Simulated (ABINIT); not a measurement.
K2S (Fm-3m), treated twice.

```xyz
3
Lattice="0.0000 3.6955 3.6955 3.6955 0.0000 3.6955 3.6955 3.6955 0.0000" Properties=species:S:1:pos:R:3 pbc="T T T"
K     1.8477    1.8477    1.8477
K     5.5432    5.5432    5.5432
S     0.0000    0.0000    0.0000
```

The cell and positions come from the Crystallography Open Database and are kept as given unless a step says otherwise.

The first (ABINIT, G0W0 on PBE, norm-conserving files, 2×2×2 mesh, 78 bands, screening to 106.1 eV, Godby-Needs plasmon pole) moved the gap on the mesh from 2.40 eV to 3.72 eV.

What gap does the second give (ABINIT, evGW on PBE, norm-conserving files, 2×2×2 mesh, 78 bands, screening to 106.1 eV, Godby-Needs plasmon pole, carried to self-consistency)?

4.36 eV, that is +0.64 eV from the first. Updating W too weakens the screening and widens the gap further.

The 2×2×2 mesh is coarse for this cell, which bears on the long-range parts of exchange and screening.

In the updated screening the q = 0 part is built from Kohn-Sham bands under a rigid shift, the other q from the quasiparticle levels.

Measured cost of this study's runs, whether or not they are used above (ABINIT, PBE, K2S, 3 atoms, cutoff 33 Ha), all on 4 MPI ranks of Arm Neoverse V1, shared host:

| run | k-mesh | bands | screening cutoff | frequencies | runs | wall time |
| --- | --- | --- | --- | --- | --- | --- |
| SCF | 6×6×6 | – | – | – | 1 | 24 s |
| states at fixed density | 2×2×2 | 84 | – | – | 1 | 18 s |
| screening | 2×2×2 | 78 | 3.9 Ha | plasmon pole | 1 | 6.5 s |
| G0W0 self-energy | 2×2×2 | 78 | 3.9 Ha | plasmon pole | 1 | 5.8 s |
| screening, one cycle | 2×2×2 | 78 | 3.9 Ha | plasmon pole | 6 | 4.2 to 5 s each |
| evGW self-energy, one cycle | 2×2×2 | 78 | 3.9 Ha | plasmon pole | 3 | 12 s each |

Each time is that of one step. Some steps read the files of earlier runs, which need not all be listed here.

[Paths, hosts, dates, memory and timing lines, banners, echoed tables and standing remarks are left out of the program output.]

[Logs are printed without paths, hosts, clocks, repeated set-up lines and the standing remarks that a program may print on its own settings, such as how far it seeks lower states.]

[Runs of the session that timed out or met a known fault of the program may be left out.]

[Hosts, paths, dates, database ids (printed as entryN), source tags and the programs' standing remarks are cut or masked in the printed files.]

[G0W0 gaps are taken among the corrected bands and points alone; a level outside them can change the order at an edge.]

[Where the unnamed code stands beside ABINIT at settings called matched, ABINIT's density can come from a denser mesh and the files from another edition; pairs whose starting gaps differed by over 0.03 eV were left out, so agreement reads better than it is.]
